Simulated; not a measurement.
# H_F in K2TiF6 (P-3m1), charge −1, part 2 of 2

Wanted: the geometry of H_F at charge −1 in K2TiF6 (P-3m1), and the states that it brings. We take a cell of 54 host atoms with 1 F taken out and 1 H put in.

Plane-wave PAW DFT, r2SCAN; relaxation and single points of a defect supercell at fixed charge in a uniform background.

So far: The starting structure; Relaxing the atoms, r2SCAN.

In doubt: warnings of the run leave room for a lower electronic state (step 2), so energies may not be the lowest and differences between runs may mislead.

## (2) Relaxing the atoms, r2SCAN (continued)

Level of this step: plane-wave PAW DFT, r2SCAN; relaxation of all atoms of a defect supercell at fixed charge in a uniform background; PAW set soft_1.

Relaxation path:

```
step  energy less that of the first step (eV)  largest force component (eV/Å)
   1                                   0.0000                          2.1474
   2                                  -0.5122                          0.9411
   3                                  -0.8403                          0.1258
   4                                  -0.8567                          0.0390
   5                                  -0.8558                          0.0300
   6                                  -0.8582                          0.0113
   7                                  -0.8584                          0.0036
```

Relaxation step 5 was tried and not accepted.

The atoms that moved most (Å, from the sites as typed, ahead of the random displacement, the mean shift of all atoms taken out):

```
atom      dx      dy      dz  length
 H15   0.099  -0.059   0.025   0.118
 F48  -0.053   0.016  -0.031   0.064
 F54   0.053  -0.030   0.013   0.063
 F50  -0.039   0.036  -0.031   0.062
  K6  -0.019   0.011  -0.039   0.045
 F18   0.026  -0.035   0.007   0.044
 F11   0.043  -0.004   0.006   0.043
 K33  -0.022   0.012   0.024   0.035
```

The largest force component ends at 0.0036 eV/Å, within the tolerance of 0.01 eV/Å. The energy fell by 0.86 eV, counted from the randomly displaced start.

Neighbours of H15 at the end:

```
atom  distance (Å)
Ti36         1.777
 F48         2.506
 F50         2.506
 F17         2.574
 F12         2.575
  K2         2.910
  K1         2.912
  K6         2.923
 F23         2.949
 F21         2.951
```

## (3) Single point

This run also reports how far each state near the gap is spread, and the spin density at the nuclei.

Input file qm1_M1.point/input.yaml:

```yaml
crystal:
  checkpoint: "../qm1_M1.relax_smeared.run"
  host: checkpoint
total_charge: -1
basis:
  ecutwfc: 500
  xc_grid: 2
hamiltonian:
  xc: r2scan
  pseudopotentials: { kind: paw, paw: { folder: soft_1 } }
kpoints:
  mp_grid: { grid: [1, 1, 1] }
magnetization:
  spin_polarized: true
  initial_magnetization: 1
  spin_locking: { lock_magnetization: hard }
scf:
  occupations: { method: fermi_dirac, width: 0.01 }
  max_iter: 60
output:
  forces: true
  eigenvalues: true
  charged_corrections:
    epsilon: [2.35, 2.35, 2.3]
    static_epsilon: [9.48, 9.48, 10.72]
    defect_position: [0.666667, 0.490974, 0.386707]
  eigenstates: { localisation: true }
  populations: true
  efg: {}
  band_densities: [{ bands: [v1, v1] }, { bands: [c1, c1] }]
  write_density: true
  write_potential: true
  volumetric_format: npy
checkpoint:
  read: "../qm1_M1.relax_smeared.run"
  write: "../qm1_M1.point.run"
  compress: false
  write_wavefunctions: false
  write_every: 100000
```

The run is started by

```
$ dft run input.yaml --threads 4 --pin off --max-ram 7536MiB --backend cpu --events-out ev --progress --plain --runs-dir out
```

Numbers of over 12 decimals in the logs are rounded to 6 here.

The log of the run:

```text
[...]
crystal.checkpoint: the structure is that of <dir>, a `relax` run, at its step 7: its result, under r2scan at a charge of -1 e; 54 atoms read, 0 with a starting moment; crystal.structure_sha256 for this input is
[...]
Crystal: 54 atoms, lattice volume = 777.746 Å³
Basis set: ecut = 500 eV, 19761 PW (Γ), exchange–correlation on 150×150×144 points (8 copies of the dense FFT grid, shifted against one another)
Bands: 268, of which v1, the nominal top of the filled ones, is band 214 counted from 1 (213 counted from 0)
Symmetry: 1 space group operations
[...]
k-points: 1
[...]
Stability of the state it starts from, as read at its close in the collinear treatment: not read, because the mixer in use, unlike msr1, does not test its closes by its own steps (another_mixer); its run was given moments
Starting moments: Σ|m| = 1 μB on 54 of 54 sites; this step starts from the density that it was given
[...]
SCF iter   1: F=—  HF=-61971.141774 eV  |F-HF|=—  |Δ(HF+E_count)|=         —  Δρ=4.74e-7 (↑4.74e-7 ↓3.14e-8)  dr2=3.64e-9  dr2_τ=4.07e-11  dr2_m=3.73e-10  M=1.000 μB ∫|m|=1.113 μB  β_m=1.20  ethr=2.70e-12  ⟨swp⟩=3.0  Hψ=1355  notcnv=0
[...]
spin=Collinear: Resta preconditioning applied to the charge; magnetization (m = ρ↑ − ρ↓) channel mixes plain (no charge-response kernel on spin).
SCF iter   2: F=—  HF=-61971.141774 eV  |F-HF|=—  |Δ(HF+E_count)|=  2.69e-10  Δρ=9.89e-7 (↑9.89e-7 ↓1.58e-7)  dr2=9.94e-9  dr2_τ=2.27e-10  dr2_m=2.26e-9  M=1.000 μB ∫|m|=1.113 μB  β_m=1.20  ethr=1.00e-12  ⟨swp⟩=5.0  Hψ=2034  notcnv=0  κ⁻¹=1.0e0(r=1)
SCF iter   3: F=-61971.141774 eV  HF=-61971.141774 eV  |F-HF|=2.84e-9  |Δ(HF+E_count)|=  2.62e-10  Δρ=5.04e-7 (↑5.04e-7 ↓2.95e-8)  dr2=3.49e-9  dr2_τ=5.15e-11  dr2_m=4.55e-10  M=1.000 μB ∫|m|=1.113 μB  ethr=1.00e-12  ⟨swp⟩=5.0  Hψ=1932  notcnv=0
SCF 1 converged in 3 iterations: F = -61971.141774 eV  dr2 = 3.49e-9
[...]
this state was not tested for a lower state beside it, because the mixer in use, unlike msr1, does not test its closes by its own steps (another_mixer; see scf.mixing.algorithm and scf.lower_state_search)
SCF converged after 3 iterations
Magnetization: 1.0000 μB (214.0000 up, 213.0000 down)
Absolute magnetization: 1.1128 μB (∫|ρ↑−ρ↓|, with the PAW one-centre terms)
[...]
Per-site moments (μB) at R_I (Å): [(7.624066937555842e-5, 1.135510), (7.630157890865382e-5, 1.135535), (8.176398074184566e-5, 1.144140), [... 51 left out ...]
Free energy (F): -61971.141774 eV
[...]
Internal energy: -61971.134830 eV  (E = F + TS)
E sigma→0 (E₀):  -61971.138302 eV
Entropy (-TS):   -0.006944 eV (-0.129 meV/atom)
Fermi energy:    6.546223 (↑ 6.546223, ↓ 4.959809) eV
[...]
--- Forces (eV/Å), atoms counted from 1 ---
  atom   1  K     -0.00036155    -0.00105950     0.00058503
  atom   2  K      0.00070898     0.00052080     0.00091051
  [... 3 atoms left out ...]
  atom   6  K      0.00025291    -0.00026067    -0.00012740
  [... 5 atoms left out ...]
  atom  12  F     -0.00062166     0.00014080    -0.00099982
  [... 2 atoms left out ...]
  atom  15  H      0.00097192     0.00013748    -0.00297286
  [... 1 atom left out ...]
  atom  17  F     -0.00054936    -0.00018469    -0.00049532
  [... 5 atoms left out ...]
  atom  23  F      0.00114760     0.00064442    -0.00114827
  [... 12 atoms left out ...]
  atom  36  Ti    -0.00075330     0.00005259     0.00363184
  [... 11 atoms left out ...]
  atom  48  F     -0.00036274    -0.00008776     0.00085170
  [... 1 atom left out ...]
  atom  50  F      0.00016420     0.00093179     0.00024672
  [... 4 atoms left out ...]
  max |Σ_I F_I| component: 2.97e-3 eV/Å
--- PAW observables at the nuclei: V_zz in 10²¹ V/m², potentials from the cell's mean, atoms counted from 1 ---
  atom   1  K  V_zz =    -0.326303   η = 0.8436   by run symmetry: allowed
            electrostatic potential = -2064.433677 V   contact ρ = 35041.355670 e/Å³   contact ρ_s (e/Å³): all electrons -0.000571, valence -0.000525
  atom   2  K  V_zz =    -0.325793   η = 0.8483   by run symmetry: allowed
[...]
atom   6  K  V_zz =    +0.413247   η = 0.3184   by run symmetry: allowed
[...]
atom  12  F  V_zz =    +3.834674   η = 0.3748   by run symmetry: allowed
[...]
atom  15  H  V_zz =    +0.649677   η = 0.1221   by run symmetry: allowed
[...]
atom  17  F  V_zz =    +3.837236   η = 0.3737   by run symmetry: allowed
[...]
atom  23  F  V_zz =    +4.249386   η = 0.3549   by run symmetry: allowed
[...]
atom  36  Ti V_zz =    +1.379337   η = 0.1824   by run symmetry: allowed
[...]
atom  48  F  V_zz =    +3.671934   η = 0.5977   by run symmetry: allowed
[...]
atom  50  F  V_zz =    +3.672257   η = 0.5963   by run symmetry: allowed
[...]
F Makov-Payne    = n/a  (the rows are of the electrons' constant alone; dft place-levels tells what screens the charge)
[...]
--- Band table (eV) ---
[...]
--- Löwdin populations: 54 sites ---
  site symbol       q [e]    m [muB]
     0      K      8.1576     0.0001
     1      K      8.1576     0.0001
  [... 3 atoms left out ...]
     5      K      8.1563     0.0003
  [... 5 atoms left out ...]
    11      F      7.5421    -0.0003
  [... 2 atoms left out ...]
    14      H      1.3891    -0.0008
  [... 1 atom left out ...]
    16      F      7.5421    -0.0003
  [... 5 atoms left out ...]
    22      F      7.5605    -0.0006
  [... 12 atoms left out ...]
    35     Ti     10.4086     0.0312
  [... 11 atoms left out ...]
    47      F      7.5358    -0.0002
  [... 1 atom left out ...]
    49      F      7.5359    -0.0002
  [... 4 atoms left out ...]
  spilling = 0.002839 (of n_electrons = 427.000000)
--- Band densities, each state counted as filled ---
  window                                       electrons  max residual (eV)  cut levels
  bands: [v1, v1]                    1.000000 + 1.000000             9.6e-6           0
  bands: [c1, c1]                    1.000000 + 1.000000             9.4e-6           0
```

Wall time 32 s (4 threads of Arm Neoverse V1, shared host); peak memory 1.9 GiB.

From eigenstates.tsv, first k-point; energies on the run's zero. The participation number counts the atoms that a state is spread over, of 54; bands count from 0.

```
spin  band  energy (eV)  occupation  participation  largest share on  share
down   207        1.055        1.00           19.1               F47   0.10
down   208        1.055        1.00           18.7               F52   0.10
down   209        1.101        1.00           22.6               F20   0.07
down   210        1.102        1.00           23.4               F26   0.08
down   211        1.125        1.00           30.7               F26   0.05
down   212        3.218        1.00            2.2               H15   0.67
down   213        6.702        0.00            1.7              Ti36   0.77
down   214        6.737        0.00            1.7              Ti36   0.77
down   215        6.889        0.00            1.9              Ti36   0.72
down   216        6.939        0.00            3.1               Ti9   0.55
down   217        6.941        0.00            3.2               Ti9   0.54
  up   208        1.053        1.00           19.2               F51   0.10
  up   209        1.099        1.00           23.0               F20   0.07
  up   210        1.100        1.00           23.5               F25   0.08
  up   211        1.128        1.00           30.9               F26   0.05
  up   212        3.216        1.00            2.2               H15   0.67
  up   213        6.524        0.90            8.2               Ti8   0.17
  up   214        6.572        0.07            4.7               Ti9   0.36
  up   215        6.584        0.02            6.1              Ti34   0.23
  up   216        6.616        0.00            6.5              Ti36   0.28
  up   217        6.665        0.00            3.8              Ti36   0.48
  up   218        6.671        0.00            7.4               Ti7   0.21
```

Valence electrons by atom (Löwdin), nearest atoms first, with the excess over far atoms of the same element, which can also hold differences between inequivalent host sites (the log counts sites from 0):

```
atom  distance from the centre (Å)  electrons  excess
 H15                          0.12      1.389       -
Ti36                          1.89     10.409   0.099
 F50                          2.56      7.536  -0.026
 F48                          2.56      7.536  -0.026
 F17                          2.67      7.542  -0.020
 F12                          2.68      7.542  -0.020
  K6                          2.83      8.156   0.005
  K2                          2.90      8.158   0.006
```

The largest moments in the atoms' spheres: Ti8 0.15, Ti7 0.15, Ti35 0.14, Ti34 0.14, Ti9 0.14, Ti36 0.02 μB.

Isotropic hyperfine couplings from the contact spin densities (Fermi contact term with core polarisation, no dipolar part), the largest:

```
atom  isotope  distance from the centre (Å)  contact spin density (e/Å³)  A (MHz)
 Ti8     47Ti                          5.67                       -0.230      8.6
 Ti7     47Ti                          5.68                       -0.229      8.6
Ti35     47Ti                          4.53                       -0.226      8.5
Ti34     47Ti                          4.54                       -0.226      8.4
 Ti9     47Ti                          3.88                       -0.215      8.1
 H15       1H                          0.12                     -0.00218     -1.4
 F42      19F                          4.60                      0.00209      1.3
Ti36     47Ti                          1.89                      -0.0349      1.3
 F27      19F                          4.02                      0.00205      1.3
 F21      19F                          2.96                      0.00162      1.0
```

Spin density in the bc plane at fractional x = 0.667, through the centre, with atoms of K and Ti and H and F within 0.45 Å of it.

Values in e/Å³, 13 rows by 16 columns, each cell a mean:
```
0.00 0.00 0.00 0.00 0.02 0.15 0.03 0.00 0.00 0.00 0.00 0.00 0.00 0.00 0.00 0.00
0.00 0.00 0.00 0.00 0.01 0.03 0.01 0.00 0.00 0.00 0.00 0.00 0.00 0.00 0.00 0.00
0.00 0.00 0.00 0.00 0.00 0.00 0.00 0.00 0.00 0.00 0.00 0.00 0.00 0.00 0.00 0.00
0.00 0.00 0.00 0.00 0.00 0.00 0.00 0.00 0.00 0.00 0.00 0.00 0.00 0.00 0.00 0.00
0.00 0.00 0.00 0.00 0.00 0.00 0.00 0.00 0.00 0.00 0.00 0.00 0.00 0.00 0.00 0.00
0.00 0.00 0.00 0.00 0.00 0.02 0.00 0.00 0.00 0.00 0.00 0.00 0.00 0.00 0.00 0.00
0.00 0.00 0.00 0.00 0.01 0.03 0.01 0.00 0.00 0.00 0.00 0.00 0.00 0.00 0.00 0.00
0.00 0.00 0.00 0.00 0.00 0.02 0.00 0.00 0.00 0.00 0.00 0.00 0.00 0.00 0.00 0.00
0.00 0.00 0.00 0.00 0.00 0.00 0.00 0.00 0.00 0.00 0.00 0.00 0.00 0.00 0.00 0.00
0.00 0.00 0.00 0.00 0.00 0.00 0.00 0.00 0.00 0.00 0.00 0.00 0.00 0.00 0.00 0.00
0.00 0.00 0.00 0.00 0.00 0.00 0.00 0.00 0.00 0.00 0.00 0.00 0.00 0.00 0.00 0.00
0.00 0.00 0.00 0.00 0.01 0.06 0.01 0.00 0.00 0.00 0.00 0.00 0.00 0.00 0.00 0.00
0.00 0.00 0.00 0.00 0.04 0.16 0.04 0.00 0.00 0.00 0.00 0.00 0.00 0.00 0.00 0.00
```
Columns run along b (9.9 Å), rows up along c (9.2 Å). Atoms in or near the plane, at fractional coordinates: K at (0.00, 0.35), K at (0.67, 0.15), Ti at (0.33, 0.00), H at (0.48, 0.39), F at (0.17, 0.11), K at (0.00, 0.85), K at (0.67, 0.65), Ti at (0.33, 0.50), F at (0.49, 0.89), F at (0.17, 0.61).

Valence density in the bc plane at fractional x = 0.667, through the centre, with atoms of K and Ti and H and F within 0.45 Å of it. It is the smooth field of the valence electrons, not physical close to the nuclei.

Ten steps, logarithmic in the rise over the least value, from '0' (0 e/Å³) to '9' (11 e/Å³), each cell a mean:
```
2210012589864443100000000012
6531001256546886300000000145
7752001122237997410000000367
7752000100125886300000001367
7641000000012443100000000257
4421000000000111123321000134
1111221000000001256653000001
0024664200000001467764100000
0036997311111001467764100000
0036997444421001356653100000
0024665578752100124431000000
0001233689962110001100000000
2210012589863221000000000012
6531001356544432000000000245
7642001122234542000000001367
7752000100113331000000001367
7641000000001110000000000357
4320000000000000123220000134
1111221000000000246642000001
0014664200000001467764100000
0026997411111001467764100000
0026997434321001357753100000
0014665478752100134431000000
0001233589963111011100000000
```
Columns run along b (9.9 Å), rows up along c (9.2 Å). Atoms in or near the plane, at fractional coordinates: K at (0.00, 0.35), K at (0.67, 0.15), Ti at (0.33, 0.00), H at (0.48, 0.39), F at (0.17, 0.11), K at (0.00, 0.85), K at (0.67, 0.65), Ti at (0.33, 0.50), F at (0.49, 0.89), F at (0.17, 0.61).

Electrostatic potential energy in the bc plane at fractional x = 0.667, through the centre, with atoms of K and Ti and H and F within 0.45 Å of it. With pseudopotentials it is smooth inside the atoms' cores, unlike the true potential.

Ten even steps from '_' (-40 eV) to '@' (10 eV), each cell a mean:
```
%%%%@@@@@@@@##==______::**##%%@@@@@@@@@@@@@@@@@@@@@@%%%%
--++##@@@@@@%%**--::--++++....++@@@@@@@@@@@@@@@@@@%%**==
__..++%%@@@@@@%%######%%==____--@@@@@@@@@@@@@@@@@@##--__
____++%%@@@@@@@@@@@@@@@@##::::**@@@@@@@@@@@@@@@@@@##--__
..::**%%@@@@@@@@@@@@@@@@@@%%%%@@@@@@@@@@@@@@@@@@@@%%++..
++##%%@@@@@@@@@@@@@@@@@@@@@@@@@@@@%%####%%@@@@@@@@%%##**
%%@@@@@@@@@@@@@@@@@@@@@@@@@@@@@@%%++::::++##@@@@@@@@@@%%
@@@@@@%%++++%%@@@@@@@@@@@@@@@@%%**::____::**%%@@@@@@@@@@
@@@@@@==____==%%%%%%%%@@@@@@@@%%**::____::**%%@@@@@@@@@@
@@@@@@++____==##++==++##%%@@@@@@##==::::==##@@@@@@@@@@@@
@@@@@@%%++++**++..__..==##@@@@@@%%%%****%%%%@@@@@@@@@@@@
@@@@@@@@@@%%##--______::**@@@@@@@@@@@@@@@@@@@@@@@@@@@@@@
%%%%@@@@@@@@##--______--##%%@@@@@@@@@@@@@@@@@@@@@@@@%%%%
--++##@@@@@@%%**--::--**##**##@@@@@@@@@@@@@@@@@@@@%%**==
__..++%%@@@@@@%%######%%##::++@@@@@@@@@@@@@@@@@@@@##--__
__..++%%@@@@@@@@@@@@@@@@@@##%%@@@@@@@@@@@@@@@@@@@@##::__
..--**%%@@@@@@@@@@@@@@@@@@@@@@@@@@@@@@@@@@@@@@@@@@##==..
++##%%@@@@@@@@@@@@@@@@@@@@@@@@@@@@%%%%%%%%@@@@@@@@%%##**
%%@@@@@@@@@@@@@@@@@@@@@@@@@@@@@@%%**----++%%@@@@@@@@@@%%
@@@@@@@@**++%%@@@@@@@@@@@@@@@@%%**::____::**%%@@@@@@@@@@
@@@@@@++..__--%%%%%%%%@@@@@@@@%%**..____..**%%@@@@@@@@@@
@@@@@@++____::##**==++##%%@@@@@@##==....==##@@@@@@@@@@@@
@@@@@@%%++==**++..__..--##@@@@@@%%##****##%%@@@@@@@@@@@@
@@@@@@@@@@@@##--______::**%%@@@@@@@@%%%%@@@@@@@@@@@@@@@@
```
Columns run along b (9.9 Å; values clipped at the 3rd and 97th percentile), rows up along c (9.2 Å). Atoms in or near the plane, at fractional coordinates: K at (0.00, 0.35), K at (0.67, 0.15), Ti at (0.33, 0.00), H at (0.48, 0.39), F at (0.17, 0.11), K at (0.00, 0.85), K at (0.67, 0.65), Ti at (0.33, 0.50), F at (0.49, 0.89), F at (0.17, 0.61).

From the caveats of place-levels on the r2SCAN run of this state at the zone centre alone, each cut to its opening words:

- charge −1 (1 μB): it parts from the run at its places by a charge that spreads by about 2.8 Å along one vector (1.6 Å or more is wide), by its potential at epsilon [2.35, 2.35, [...]
- charge −1 (1 μB): its only k-point is the zone centre, where a defect's energies can be off by tenths of an eV or more
- charge −1 (1 μB): its displacements don't fall off away from the defect: farther atoms stand 0.02 Å off the host's places
- charge −1 (1 μB): flagged: stability check not made

## (4) Summary of results

```yaml
charge: −1
total_moment: 1.00 μB, locked in the input
energy_gained_in_the_first_finished_relaxation_of_this_state_as_set_up: 0.86 eV, from the randomly displaced start
largest_displacement_from_the_ideal_sites: 0.12 Å
neighbours_of_h15: Ti 1.78, F 2.51, F 2.51, F 2.57, F 2.57, K 2.91, K 2.91, K 2.92, F 2.95, F 2.95 Å
move_of_h15_off_its_site: 0.12 Å
states_at_the_filling_edge: filled in part
largest_moment_in_an_atom_s_sphere: 0.15 μB on Ti8; 4 others come within a tenth of that
```

At charge −1 the cell relaxes by 0.86 eV from its start (a figure that depends in part on that start) in its first finished relaxation; after the last one (r2SCAN) atoms stand up to 0.12 Å from the ideal sites. place-levels (r2SCAN) holds charge −1 at 1 μB, and puts (+1/−1) at 3.96 eV above the valence top, with a gap of 5.47 eV. The energy fell by 0.858 eV from the randomly displaced start; against the sites as typed, H15 ends farthest off, by 0.12 Å, once the mean shift is taken out. Against a neutral run at the same places, place-levels reads the difference in charge as wide (2.77 Å where it is widest against the cell, wide from 1.59 Å); the carrier so read can be that of either run. Under r2SCAN at the zone centre alone, some levels at the filling edge are filled in part, under a smearing of 0.01 eV. Under r2SCAN the spin or a carrier reads as spread out; as far as it is, those hyperfine couplings shrink as the cell grows and aren't those of a centre alone. What this leaves open: sampling at the zone centre alone can move energies of charged and open-shell states by tenths of an eV or more in cells of this size; r2SCAN makes the gap too small and tends to spread out bound carriers.

[Logs are printed without paths, hosts, clocks, repeated set-up lines and the standing remarks that a program may print on its own settings, such as how far it seeks lower states.]

[Hosts, paths, dates, database ids (printed as entryN), source tags and the programs' standing remarks are cut or masked in the printed files.]

[A defect's name tells the site on which it was built; relaxed atoms can leave that site.]

[For some hosts the program warned that the k-mesh of the response run may be too coarse for force constants and the static dielectric constant; such warnings are not shown here.]
